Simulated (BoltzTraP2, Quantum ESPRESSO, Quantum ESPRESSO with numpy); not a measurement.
# ZnO (zincite): deformation potentials from strained cells, part 2 of 2

Aim: how do the band edges of ZnO (zincite) move and split under small strains?

Quantum ESPRESSO 7.5; DFT PBE, scalar-relativistic, plane waves, PseudoDojo norm-conserving pseudopotentials.

So far. Step 2 (Ground state): At this level the gap is 0.87 eV on the k-mesh of the self-consistent run, which can miss the band edges. Step 3 (Effective masses): The refined gap is 0.872 eV, within a few meV of the value on the ground-state mesh.

## Step 9: Strained cell: along x, +1 %

Contents of bands.in:

```
&control
  verbosity = 'high'
   calculation = 'bands'
   prefix = 'x'
   outdir = './tmp'
   pseudo_dir = './pseudo'
/
&system
  nbnd = 34
   ibrav = 0
   nat = 4
   ntyp = 2
   ecutwfc = 84.0
   occupations = 'fixed'
/
&electrons
  diago_full_acc = .true.
  diago_thr_init = 1.0d-9
   conv_thr = 1.0d-10
   mixing_beta = 0.7
   electron_maxstep = 100
/
ATOMIC_SPECIES
 Zn     65.3800  Zn.upf
 O      15.9990  O.upf
CELL_PARAMETERS angstrom
     3.281801080    0.000000000    0.000000000
    -1.640900540    2.813983000    0.000000000
     0.000000000    0.000000000    5.205709000
ATOMIC_POSITIONS crystal
 Zn     0.332827604   0.665656207   0.498291622
 Zn     0.667172396   0.334343793  -0.001708378
 O      0.667835963   0.335670927   0.380718378
 O      0.332164037   0.664329073   0.880718378
K_POINTS crystal
 2
   0.000000000  0.000000000  0.000000000 1
   0.000000000  0.000000000  0.000000000 1
```

Run with:

```bash
> OMP_NUM_THREADS=1 mpirun -n 8 pw.x -nk 8 -in bands.in > bands.out
```

Log:

```text
[banner, memory and clock lines left out]
Program PWSCF v.7.5

     Atomic positions and unit cell read from directory:
     ./tmp/x.save/

     Message from routine setup:
     using ibrav=0 with symmetry is DISCOURAGED, use correct ibrav instead

     Message from routine divide_et_impera:
     suboptimal parallelization: some nodes have no k-points

     G-vector sticks info

     bravais-lattice index     =            0
     lattice parameter (alat)  =       6.2017  a.u.
     unit-cell volume          =     324.4219 (a.u.)^3
     number of atoms/cell      =            4
[...]
-8.3931  -7.6704   3.8319   3.8542   3.9315   4.0121   4.0330   4.0594
     4.9602   4.9669   5.1723   5.1730   5.4674   8.7108   8.7607   9.4360
     9.4989   9.5236  10.3725  14.7337  17.8103  22.2722  22.4187  23.5688
    23.6178  23.7373

          k = 0.0000 0.0000 0.0000 (  4171 PWs)   bands (ev):

  -113.9228-113.9226 -68.1140 -68.1112 -68.1085 -68.1082 -68.1058 -68.1053
    -8.3931  -7.6704   3.8319   3.8542   3.9315   4.0121   4.0330   4.0594
     4.9602   4.9669   5.1723   5.1730   5.4674   8.7108   8.7607   9.4360
     9.4989   9.5236  10.3725  14.7337  17.8103  22.2722  22.4187  23.5688
    23.6178  23.7373

     XML data file, pseudopotentials, collected wavefunctions
```

Wall time 2.6 s (8 MPI ranks of Arm Neoverse N1, shared host); peak memory 0.3 GiB; 20 s of CPU time.

From the highest filled level of the list; bands 1 to 26 are filled. Levels at the listed points:

```tsv
k1	k2	k3	band 24 (eV)	band 25 (eV)	band 26 (eV)	band 27 (eV)	band 28 (eV)	band 29 (eV)
0	0	0	-0.0876	-0.0247	0	0.8489	5.21	8.287
0	0	0	-0.0876	-0.0247	0	0.8489	5.21	8.287
```

## Step 10: Ground state of the strained cell: along x, -1 %

The same strain reversed: the difference of the two runs gives the linear term.

The cell differs from the one that the last finished run ended in (a 3.282 → 3.217 Å, b 3.257 → 3.241 Å, γ 120.2 → 119.8°).

Contents of relax.in:

```
&control
   calculation = 'relax'
   prefix = 'x'
   outdir = './tmp'
   pseudo_dir = './pseudo'
   tprnfor = .true.
   tstress = .true.
   forc_conv_thr = 2.0d-05
   etot_conv_thr = 1.0d-07
   nstep = 40
/
&system
   ibrav = 0
   nat = 4
   ntyp = 2
   ecutwfc = 84.0
   occupations = 'fixed'
   nbnd = 28
/
&electrons
   conv_thr = 1.0d-10
   mixing_beta = 0.7
   electron_maxstep = 100
/
&ions
/
ATOMIC_SPECIES
 Zn     65.3800  Zn.upf
 O      15.9990  O.upf
CELL_PARAMETERS angstrom
     3.216814920    0.000000000    0.000000000
    -1.608407460    2.813983000    0.000000000
     0.000000000    0.000000000    5.205709000
ATOMIC_POSITIONS crystal
 Zn     0.333333000   0.666667000   0.500000000
 Zn     0.666667000   0.333333000   0.000000000
 O      0.666667000   0.333333000   0.379010000
 O      0.333333000   0.666667000   0.879010000
K_POINTS automatic
 9 9 4 0 0 0
```

Run with:

```bash
> OMP_NUM_THREADS=1 mpirun -n 8 pw.x -nk 8 -in relax.in > relax.out
```

Log:

```text
[banner, memory and clock lines left out]
Program PWSCF v.7.5

     Message from routine setup:
     using ibrav=0 with symmetry is DISCOURAGED, use correct ibrav instead

     G-vector sticks info

     bravais-lattice index     =            0
     lattice parameter (alat)  =       6.0789  a.u.
     unit-cell volume          =     317.9977 (a.u.)^3
     number of atoms/cell      =            4
     number of atomic types    =            2
     number of electrons       =        52.00
[...]
bfgs converged in  13 scf cycles and  12 bfgs steps
     (criteria: energy <  1.0E-07 Ry, force <  2.0E-05 Ry/Bohr)

     End of BFGS Geometry Optimization

     Final energy             =    -902.4163692980 Ry

     File ./tmp/x.bfgs deleted, as requested
Begin final coordinates

ATOMIC_POSITIONS (crystal)
[...]
O                0.6654833475        0.3309656950        0.3794111743
O                0.3345166525        0.6690343050        0.8794111743
End final coordinates

     XML data file, charge density, pseudopotentials, collected wavefunctions
[key lines of the parts left out:]
!    total energy              =    -902.41636930 Ry
convergence has been achieved in   5 iterations
```

The job ended after 4.9 min (8 MPI ranks; peak memory 0.3 GiB).

The steps of the relaxation:

```tsv
step	energy less that of the first step (eV)	largest force (eV/Å)
1	0.0000	0.0878
2	-0.0005	0.0604
3	-0.0008	0.0299
4	-0.0009	0.0043
5	-0.0009	0.0034
6	-0.0009	0.0026
7	-0.0009	0.0017
8	-0.0009	0.0024
9	-0.0009	0.0028
10	-0.0009	0.0029
11	-0.0009	0.0024
12	-0.0009	0.0011
13	-0.0009	0.0004
```

The relaxation ends 0.2 meV an atom lower, with a largest force of 3.7e-4 eV/Å.

## Step 11: Strained cell: along x, -1 %

bands.in: that of step 9 with these lines changed.

```diff
@@ -26,10 +26,10 @@
 CELL_PARAMETERS angstrom
-     3.281801080    0.000000000    0.000000000
-    -1.640900540    2.813983000    0.000000000
+     3.216814920    0.000000000    0.000000000
+    -1.608407460    2.813983000    0.000000000
      0.000000000    0.000000000    5.205709000
 ATOMIC_POSITIONS crystal
- Zn     0.332827604   0.665656207   0.498291622
- Zn     0.667172396   0.334343793  -0.001708378
- O      0.667835963   0.335670927   0.380718378
- O      0.332164037   0.664329073   0.880718378
+ Zn     0.333867184   0.667735367   0.499598826
+ Zn     0.666132816   0.332264633  -0.000401174
+ O      0.665483348   0.330965695   0.379411174
+ O      0.334516652   0.669034305   0.879411174
 K_POINTS crystal
```

Run with:

```bash
> OMP_NUM_THREADS=1 mpirun -n 8 pw.x -nk 8 -in bands.in > bands.out
```

Log:

```text
[banner, memory and clock lines left out]
Program PWSCF v.7.5

     Atomic positions and unit cell read from directory:
     ./tmp/x.save/

     Message from routine setup:
     using ibrav=0 with symmetry is DISCOURAGED, use correct ibrav instead

     Message from routine divide_et_impera:
     suboptimal parallelization: some nodes have no k-points

     G-vector sticks info

     bravais-lattice index     =            0
     lattice parameter (alat)  =       6.0789  a.u.
     unit-cell volume          =     317.9977 (a.u.)^3
     number of atoms/cell      =            4
[...]
-8.2033  -7.4632   4.0910   4.1163   4.1602   4.2173   4.2840   4.3073
     5.2769   5.2847   5.4940   5.4945   5.7883   9.0453   9.0987   9.7797
     9.8549   9.8800  10.7482  15.2042  18.1480  22.8188  22.9687  24.0016
    24.1435  24.1982

          k = 0.0000 0.0000 0.0000 (  4079 PWs)   bands (ev):

  -113.5945-113.5943 -67.7874 -67.7843 -67.7842 -67.7836 -67.7807 -67.7802
    -8.2033  -7.4632   4.0910   4.1163   4.1602   4.2173   4.2840   4.3073
     5.2769   5.2847   5.4940   5.4945   5.7883   9.0453   9.0987   9.7797
     9.8549   9.8800  10.7482  15.2042  18.1480  22.8188  22.9687  24.0016
    24.1435  24.1982

     XML data file, pseudopotentials, collected wavefunctions
```

Elapsed: 2.5 s, on 8 MPI ranks; peak memory 0.3 GiB.

From the highest filled level of the list; bands 1 to 26 are filled. Levels at the listed points:

```tsv
k1	k2	k3	band 24 (eV)	band 25 (eV)	band 26 (eV)	band 27 (eV)	band 28 (eV)	band 29 (eV)
0	0	0	-0.1003	-0.0251	0	0.8682	5.324	8.268
0	0	0	-0.1003	-0.0251	0	0.8682	5.324	8.268
```

## Step 12: Ground state of the strained cell: along z, +1 %

A stretch along z gives the potentials and stresses for that axis.

The cell differs from the one that the last finished run ended in (a 3.217 → 3.249 Å, b 3.241 → 3.249 Å, c 5.206 → 5.258 Å, γ 119.8 → 120.0°).

relax.in: that of step 10 with these lines changed.

```diff
@@ -30,5 +30,5 @@
 CELL_PARAMETERS angstrom
-     3.216814920    0.000000000    0.000000000
-    -1.608407460    2.813983000    0.000000000
-     0.000000000    0.000000000    5.205709000
+     3.249308000    0.000000000    0.000000000
+    -1.624654000    2.813983000    0.000000000
+     0.000000000    0.000000000    5.257766090
 ATOMIC_POSITIONS crystal
```

Run with:

```bash
> OMP_NUM_THREADS=1 mpirun -n 8 pw.x -nk 8 -in relax.in > relax.out
```

Log:

```text
[banner, memory and clock lines left out]
Program PWSCF v.7.5

     Message from routine setup:
     using ibrav=0 with symmetry is DISCOURAGED, use correct ibrav instead

     G-vector sticks info

     bravais-lattice index     =            0
     lattice parameter (alat)  =       6.1403  a.u.
     unit-cell volume          =     324.4219 (a.u.)^3
     number of atoms/cell      =            4
     number of atomic types    =            2
     number of electrons       =        52.00
[...]
bfgs converged in   5 scf cycles and   4 bfgs steps
     (criteria: energy <  1.0E-07 Ry, force <  2.0E-05 Ry/Bohr)

     End of BFGS Geometry Optimization

     Final energy             =    -902.4185584466 Ry

     File ./tmp/x.bfgs deleted, as requested
Begin final coordinates

ATOMIC_POSITIONS (crystal)
[...]
O                0.6666670000        0.3333330000        0.3787869976
O                0.3333330000        0.6666670000        0.8787869976
End final coordinates

     XML data file, charge density, pseudopotentials, collected wavefunctions
[key lines of the parts left out:]
!    total energy              =    -902.41855845 Ry
convergence has been achieved in   5 iterations
```

Elapsed: 61 s, on 8 MPI ranks; peak memory 0.3 GiB; 8.1 min of CPU time.

## Step 13: Strained cell: along z, +1 %

Contents of bands.in:

```
&control
  verbosity = 'high'
   calculation = 'bands'
   prefix = 'x'
   outdir = './tmp'
   pseudo_dir = './pseudo'
/
&system
  nbnd = 34
   ibrav = 0
   nat = 4
   ntyp = 2
   ecutwfc = 84.0
   occupations = 'fixed'
/
&electrons
  diago_full_acc = .true.
  diago_thr_init = 1.0d-9
   conv_thr = 1.0d-10
   mixing_beta = 0.7
   electron_maxstep = 100
/
ATOMIC_SPECIES
 Zn     65.3800  Zn.upf
 O      15.9990  O.upf
CELL_PARAMETERS angstrom
     3.249308000    0.000000000    0.000000000
    -1.624654000    2.813983000    0.000000000
     0.000000000    0.000000000    5.257766090
ATOMIC_POSITIONS crystal
 Zn     0.333333000   0.666667000   0.500223002
 Zn     0.666667000   0.333333000   0.000223002
 O      0.666667000   0.333333000   0.378786998
 O      0.333333000   0.666667000   0.878786998
K_POINTS crystal
 2
   0.000000000  0.000000000  0.000000000 1
   0.000000000  0.000000000  0.000000000 1
```

Run with:

```bash
> OMP_NUM_THREADS=1 mpirun -n 8 pw.x -nk 8 -in bands.in > bands.out
```

Log:

```text
[banner, memory and clock lines left out]
Program PWSCF v.7.5

     Atomic positions and unit cell read from directory:
     ./tmp/x.save/

     Message from routine setup:
     using ibrav=0 with symmetry is DISCOURAGED, use correct ibrav instead

     Message from routine divide_et_impera:
     suboptimal parallelization: some nodes have no k-points

     G-vector sticks info

     bravais-lattice index     =            0
     lattice parameter (alat)  =       6.1403  a.u.
     unit-cell volume          =     324.4219 (a.u.)^3
     number of atoms/cell      =            4
[...]
-8.3946  -7.6917   3.8514   3.8514   3.8885   4.0011   4.0395   4.0395
     4.9676   4.9676   5.1688   5.1689   5.4542   8.7506   8.7507   9.4362
     9.5215   9.5216  10.3636  14.7993  17.6924  22.4830  22.4831  23.4497
    23.7152  23.7153

          k = 0.0000 0.0000 0.0000 (  4187 PWs)   bands (ev):

  -113.9240-113.9238 -68.1130 -68.1101 -68.1095 -68.1095 -68.1090 -68.1090
    -8.3946  -7.6917   3.8514   3.8514   3.8885   4.0011   4.0395   4.0395
     4.9676   4.9676   5.1688   5.1689   5.4542   8.7506   8.7507   9.4362
     9.5215   9.5216  10.3636  14.7993  17.6924  22.4830  22.4831  23.4497
    23.7152  23.7153

     XML data file, pseudopotentials, collected wavefunctions
```

Run time: 2.6 s. Hardware: 8 MPI ranks; peak memory 0.3 GiB.

From the highest filled level of the list; bands 1 to 26 are filled. Levels at the listed points:

```tsv
k1	k2	k3	band 24 (eV)	band 25 (eV)	band 26 (eV)	band 27 (eV)	band 28 (eV)	band 29 (eV)
0	0	0	-0.0853	0	0	0.8421	5.278	8.171
0	0	0	-0.0853	0	0	0.8421	5.278	8.171
```

## Step 14: Ground state of the strained cell: along z, -1 %

The same strain reversed: the difference of the two runs gives the linear term.

The cell differs from the one that the last finished run ended in (c 5.258 → 5.154 Å).

relax.in: that of step 12 with these lines changed.

```diff
@@ -32,3 +32,3 @@
     -1.624654000    2.813983000    0.000000000
-     0.000000000    0.000000000    5.257766090
+     0.000000000    0.000000000    5.153651910
 ATOMIC_POSITIONS crystal
```

Run with:

```bash
> OMP_NUM_THREADS=1 mpirun -n 8 pw.x -nk 8 -in relax.in > relax.out
```

Log:

```text
[banner, memory and clock lines left out]
Program PWSCF v.7.5

     Message from routine setup:
     using ibrav=0 with symmetry is DISCOURAGED, use correct ibrav instead

     G-vector sticks info

     bravais-lattice index     =            0
     lattice parameter (alat)  =       6.1403  a.u.
     unit-cell volume          =     317.9977 (a.u.)^3
     number of atoms/cell      =            4
     number of atomic types    =            2
     number of electrons       =        52.00
[...]
bfgs converged in   6 scf cycles and   5 bfgs steps
     (criteria: energy <  1.0E-07 Ry, force <  2.0E-05 Ry/Bohr)

     End of BFGS Geometry Optimization

     Final energy             =    -902.4163565191 Ry

     File ./tmp/x.bfgs deleted, as requested
Begin final coordinates

ATOMIC_POSITIONS (crystal)
[...]
O                0.6666670000        0.3333330000        0.3814635202
O                0.3333330000        0.6666670000        0.8814635202
End final coordinates

     XML data file, charge density, pseudopotentials, collected wavefunctions
[key lines of the parts left out:]
!    total energy              =    -902.41635652 Ry
convergence has been achieved in   4 iterations
```

Elapsed: 76 s, on 8 MPI ranks; peak memory 0.3 GiB.

The relaxation ends 1.1 meV an atom lower, with a largest force of 6.8e-5 eV/Å.

## Step 15: Strained cell: along z, -1 %

bands.in: that of step 13 with these lines changed.

```diff
@@ -28,8 +28,8 @@
     -1.624654000    2.813983000    0.000000000
-     0.000000000    0.000000000    5.257766090
+     0.000000000    0.000000000    5.153651910
 ATOMIC_POSITIONS crystal
- Zn     0.333333000   0.666667000   0.500223002
- Zn     0.666667000   0.333333000   0.000223002
- O      0.666667000   0.333333000   0.378786998
- O      0.333333000   0.666667000   0.878786998
+ Zn     0.333333000   0.666667000   0.497546480
+ Zn     0.666667000   0.333333000  -0.002453520
+ O      0.666667000   0.333333000   0.381463520
+ O      0.333333000   0.666667000   0.881463520
 K_POINTS crystal
```

Run with:

```bash
> OMP_NUM_THREADS=1 mpirun -n 8 pw.x -nk 8 -in bands.in > bands.out
```

Log:

```text
[banner, memory and clock lines left out]
Program PWSCF v.7.5

     Atomic positions and unit cell read from directory:
     ./tmp/x.save/

     Message from routine setup:
     using ibrav=0 with symmetry is DISCOURAGED, use correct ibrav instead

     Message from routine divide_et_impera:
     suboptimal parallelization: some nodes have no k-points

     G-vector sticks info

     bravais-lattice index     =            0
     lattice parameter (alat)  =       6.1403  a.u.
     unit-cell volume          =     317.9977 (a.u.)^3
     number of atoms/cell      =            4
[...]
-8.2017  -7.4408   4.0940   4.0940   4.2086   4.2755   4.2756   4.2772
     5.2767   5.2767   5.4985   5.4985   5.8035   9.0605   9.0605   9.7743
     9.8582   9.8582  10.7575  15.1395  18.2685  22.7484  22.7486  24.0450
    24.0451  24.3010

          k = 0.0000 0.0000 0.0000 (  4127 PWs)   bands (ev):

  -113.5932-113.5929 -67.7881 -67.7846 -67.7802 -67.7802 -67.7796 -67.7796
    -8.2017  -7.4408   4.0940   4.0940   4.2086   4.2755   4.2756   4.2772
     5.2767   5.2767   5.4985   5.4985   5.8035   9.0605   9.0605   9.7743
     9.8582   9.8582  10.7575  15.1395  18.2685  22.7484  22.7486  24.0450
    24.0451  24.3010

     XML data file, pseudopotentials, collected wavefunctions
```

It took 2.5 s on 8 MPI ranks; peak memory 0.3 GiB; 19 s of CPU time.

From the highest filled level of the list; bands 1 to 26 are filled. Levels at the listed points:

```tsv
k1	k2	k3	band 24 (eV)	band 25 (eV)	band 26 (eV)	band 27 (eV)	band 28 (eV)	band 29 (eV)
0	0	0	-0.0839	0	0	0.8993	5.281	8.41
0	0	0	-0.0839	0	0	0.8993	5.281	8.41
```

## Step 16: Deformation potentials

Levels of different cells share no zero. Differences between bands need none; single edges are taken against the potential at the nuclei and a deep semicore band.

This step: DFT PBE, scalar-relativistic, plane waves, PseudoDojo norm-conserving pseudopotentials (Quantum ESPRESSO with numpy post-processing).

Numbers from this step:

| Item | Value |
| --- | --- |
| modulus for uniform scaling (Voigt) | 155.9 GPa |
| conduction volume potential | -2.63 eV, from the deepest semicore band |
| valence volume potential | -1.027 eV, from the deepest semicore band |
| longitudinal constants | 220.1, 220.1, 210.5 GPa, along x, y and z of the run's Cartesian frame, ions relaxed |
| bulk modulus | 155.4 GPa |
| volume deformation potential of the gap | -1.603 eV, dE_gap/dlnV |

Central differences at +-0.01; hydro per unit volume strain; mean over a degenerate set; potential at the nuclei: smooth potential under a Gaussian of 0.2 Å, mean over atoms; neither reference gives absolute potentials; axial rows are left out, since a level close to the edge can cross it under strain. Deformation, by row:

```tsv
strain	band	point	kx (Å⁻¹)	ky (Å⁻¹)	kz (Å⁻¹)	dE/d(strain), from the electrostatic potential at the nuclei (eV)	the same from the deepest semicore band (eV)	lowest branch less the mean (eV)	highest branch less the mean (eV)
hydro	conduction	Γ	0	0	0	-3.506	-2.63	-	-
hydro	valence	Γ	0	0	0	-1.903	-1.027	0	0
```

One per cent more volume, by uniform scaling, moves the gap of 0.87 eV by -16 meV.

## Step 17: What came out

| Quantity | Value |
| --- | --- |
| modulus for uniform scaling (Voigt) | 155.9 GPa |
| conduction volume potential | -2.63 eV, from the deepest semicore band |
| valence volume potential | -1.027 eV, from the deepest semicore band |
| longitudinal constants | 220.1, 220.1, 210.5 GPa, along x, y and z of the run's Cartesian frame, ions relaxed |
| bulk modulus | 155.4 GPa |
| volume deformation potential of the gap | -1.603 eV, dE_gap/dlnV |

What this shows: The gap changes by -1.60 eV per unit of uniform volume strain; no pressure coefficient is given, since the simple scheme used here fails for monoclinic and triclinic cells, for very soft cells and where levels near the edge can cross. Uniform shrinking of the cell opens the gap. Differences between bands need no reference. Shifts of a single edge depend on the reference, and neither one used here is absolute.

Calculation against experiment:

| quantity | measured | PBE PseudoDojo norm-conserving, Quantum ESPRESSO |
| --- | --- | --- |
| band gap (least gap) (eV) | 3.38 | 0.87 (-2.51 eV) |

Measured values from pmc:10652265 (2023).

**Verdict.** The band gap is off by -2.51 eV: a clear miss. Local and semilocal functionals usually give gaps below the measured ones. Zero-point and thermal motion shift the measured gap. No cell relaxation is part of this session.

[Launcher and loader lines and one remark on files are left out of these logs.]

[Logs are printed without paths, hosts, clocks, repeated set-up lines and the standing remarks that a program may print on its own settings, such as how far it seeks lower states.]

[Hosts, paths, dates, database ids (printed as entryN), source tags and the programs' standing remarks are cut or masked in the printed files.]
